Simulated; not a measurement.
# MnSi (P2_13): converging λ and the resistivity

Wanted: the sensitivity of the electron–phonon results for MnSi (P2_13) to each numerical setting, wrong inputs included. The first relaxation steps of the session are not shown, so no cell shown is the starting entry, unless a step says so.

Program: an electronic-structure code. Level of theory: DFT PBE, scalar-relativistic, plane waves, PAW; PAW set soft_1. Results are calculated unless marked as measured.

**What experiment says.**

“MnSi-nanostructures obtained from thin films: magnetotransport and Hall effect” (2017, arxiv:1706.04046) quotes from earlier work for MnSi (high quality single crystalline plate about 100 micrometre thick, RRR about 100, literature value): resistivity at 300 K (longitudinal resistivity at room temperature) 180 μΩ cm.

For MnSi (bulk crystal), “Helical magnetic order and Fermi surface nesting in non-centrosymmetric ScFeGe” (2020, arxiv:2009.14387) quotes earlier work: Sommerfeld coefficient γ (linear coefficient of specific heat, quoted for comparison) 32 mJ/(mol K²).

## (1) The cell after earlier relaxation steps

Symmetry: P2_13, No. 198, cubic system. Conventional cell: a = 4.518 Å, b = 4.518 Å, c = 4.518 Å, α = 90.00°, β = 90.00°, γ = 90.00°. Mn has 7 Si at 2.28 to 2.53 Å nearest. Si has 7 Mn at 2.28 to 2.53 Å nearest. Farther neighbours are not listed.

## (2) Tight relaxation

Residual forces and stress shift phonon frequencies, so the cell is relaxed again, with tight thresholds and the mesh and smearing of this input. Earlier relaxation steps are not shown.

Input file input.yaml:

```yaml
crystal:
  lattice:
    - [4.518337419, 0.0, 0.0]
    - [0.0, 4.518337419, 0.0]
    - [0.0, 0.0, 4.518337419]
  atoms:
    - { symbol: Mn, position: [0.1364155457, 0.1364155457, 0.1364155457], spin: 1.08 }
    - { symbol: Mn, position: [0.3635844543, 0.8635844543, 0.6364155457], spin: 1.08 }
    - { symbol: Mn, position: [0.6364155457, 0.3635844543, 0.8635844543], spin: 1.08 }
    - { symbol: Mn, position: [0.8635844543, 0.6364155457, 0.3635844543], spin: 1.08 }
    - { symbol: Si, position: [0.8451800912, 0.8451800912, 0.8451800912] }
    - { symbol: Si, position: [0.6548199088, 0.1548199088, 0.3451800912] }
    - { symbol: Si, position: [0.3451800912, 0.6548199088, 0.1548199088] }
    - { symbol: Si, position: [0.1548199088, 0.3451800912, 0.6548199088] }
kpoints:
  mp_grid: { grid: [6, 6, 6] }
hamiltonian:
  xc: pbe
  pseudopotentials: { kind: paw, paw: { folder: soft_1 } }
scf:
  occupations: { method: gaussian, width: 0.15 }
output:
  forces: true
  stress: true
  eigenvalues: true
  populations: true
magnetization:
  spin_polarized: true
relax:
  adjacent_minimum: "off"
  f_tol: 0.001
  max_steps: 60
  cell: { stress_tol: 0.01 }
```

Launch:

```sh
$ dft run input.yaml --threads 8 --pin off --max-ram 20480MiB --backend cpu --events-out ev --progress --plain --runs-dir out
```

Numbers of over 12 decimals in the logs are rounded to 6 here.

What it wrote:

```text
[the first part of the log is left out]
       -0.000000      -0.000000       0.000228
  P = ⅓ Tr σ = 0.0002 GPa (0.002 kbar)
--- Band table (eV; the first three rows and the last of 48) ---
  k-point 0 ↑: bands = ["-63.4971", "-63.4703", "-63.4703", "-63.4703", "-32.3532", "-32.3532", "-32.3532", "-32.2786", "-32.2786", "-32.2741", "-32.2741", "-32.2741", "-32.1872", "-32.1872", "-32.1872", "-32.1266", "3.0877", "8.1518", "8.1518", "8.1518", "11.0719", "11.0719", "11.0719", "12.4373", "12.4373", "12.4373", "12.9707", "13.2590", "13.2590", "13.5294", "13.5294", "13.5294", "14.0674", "14.0674", "14.0674", "15.6301", "15.6301", "15.6301", "15.6989", "15.6989", "16.7852", "16.7852", "16.7852", "18.9949", "18.9949", "18.9949", "19.7278", "19.7278", "20.1862"]
  k-point 1 ↑: bands = ["-63.4958", "-63.4746", "-63.4699", "-63.4677", "-32.3680", "-32.3582", "-32.3339", "-32.2854", "-32.2838", "-32.2738", "-32.2728", "-32.2617", "-32.1895", "-32.1882", "-32.1820", "-32.1304", "3.2888", "7.1759", "8.2611", "8.8438", "10.4765", "11.1942", "11.6260", "11.8292", "12.0753", "12.8901", "13.2014", "13.2690", "13.4215", "13.5060", "13.5564", "13.5943", "13.9208", "14.0520", "14.3231", "15.3829", "15.4335", "15.6452", "15.7054", "15.9261", "16.5135", "16.7150", "17.2145", "18.4660", "18.7121", "19.0165", "19.0320", "19.9644", "20.4405"]
  k-point 2 ↑: bands = ["-63.4919", "-63.4803", "-63.4687", "-63.4670", "-32.3755", "-32.3679", "-32.3138", "-32.2917", "-32.2910", "-32.2771", "-32.2638", "-32.2546", "-32.1906", "-32.1899", "-32.1715", "-32.1412", "3.8776", "5.9705", "8.5745", "9.2782", "10.1871", "11.2139", "11.3454", "11.6606", "12.3376", "12.5933", "13.3498", "13.3849", "13.4921", "13.5368", "13.6632", "13.7424", "13.8736", "14.1803", "14.4054", "14.9972", "15.3552", "15.5100", "15.7542", "15.9869", "16.3091", "16.5218", "17.6704", "18.1953", "18.2358", "18.4620", "19.4843", "20.3670", "20.8414"]
  k-point 23 ↓: bands = ["-62.3757", "-62.3757", "-62.3757", "-62.3757", "-31.3589", "-31.3589", "-31.3589", "-31.3589", "-31.1480", "-31.1480", "-31.1480", "-31.1480", "-31.0472", "-31.0472", "-31.0472", "-31.0472", "7.0378", "7.0378", "7.0378", "7.0378", "9.8264", "9.8264", "9.8264", "9.8264", "13.8193", "13.8193", "13.8193", "13.8193", "14.0847", "14.0847", "14.0847", "14.0847", "16.0438", "16.0438", "16.0438", "16.0438", "16.2166", "16.2166", "16.2166", "16.2166", "17.2633", "17.2633", "17.2633", "17.2633", "21.3668", "21.3668", "21.3668", "21.3668", "22.2074"]
--- Relaxed structure (3 steps of the walk, 3 accepted, 1 SCFs on fresh bases) ---
  F+E_penalty+E_count = -18142.30010276 eV   max|allowed force component| = 9.702e-5 eV/Å   (the final SCF, on the basis selected at the relaxed cell)
  cell:  # Å, volume = 92.2087 Å³
    - [4.517768, 0, 0]
    - [0, 4.517768, 0.0]
    - [0, 0.0, 4.517768]
  atoms:
    - { symbol: Mn, position: [0.136434, 0.136434, 0.136434] }
    - { symbol: Mn, position: [0.363566, 0.863566, 0.636434] }
    - { symbol: Mn, position: [0.636434, 0.363566, 0.863566] }
    - { symbol: Mn, position: [0.863566, 0.636434, 0.363566] }
    - { symbol: Si, position: [0.845164, 0.845164, 0.845164] }
    - { symbol: Si, position: [0.654836, 0.154836, 0.345164] }
    - { symbol: Si, position: [0.345164, 0.654836, 0.154836] }
    - { symbol: Si, position: [0.154836, 0.345164, 0.654836] }
--- Löwdin populations: 8 sites ---
  site symbol       q [e]    m [muB]
     0     Mn     14.5915     1.0569
     1     Mn     14.5915     1.0569
     2     Mn     14.5915     1.0569
     3     Mn     14.5915     1.0569
     4     Si      4.1625    -0.0958
     5     Si      4.1625    -0.0958
     6     Si      4.1625    -0.0958
     7     Si      4.1625    -0.0958
  spilling = 0.012945 (of n_electrons = 76.000000)
```

Elapsed: 16 s, on 8 threads of Arm Neoverse V2, shared host; peak memory 0.58 GiB.

Little changed from the start: no atom moved by 0.005 Å and no cell edge by 0.1 %.

Numbers from this step:

| Property | Result |
| --- | --- |
| magnetization | 3.833 μB |
| absolute magnetization | 4.431 μB |
| site moments | 0.9661, 0.9661, 0.9661, 0.9661, -0.03755, -0.03755, -0.03755, -0.03755 μB |
| pressure | 2.28e-4 GPa |
| volume per atom | 11.53 Å³/atom |
| metallic on mesh | yes |
| gap on the k-mesh | 0 eV |

The largest force is now 9.7e-5 eV/Å and the largest stress component 2.3e-4 GPa, small enough for phonons.

[end of part 1 of 6]

[Logs are printed without paths, hosts, clocks, repeated set-up lines and the standing remarks that a program may print on its own settings, such as how far it seeks lower states.]

[Hosts, paths, dates, database ids (printed as entryN), source tags and the programs' standing remarks are cut or masked in the printed files.]
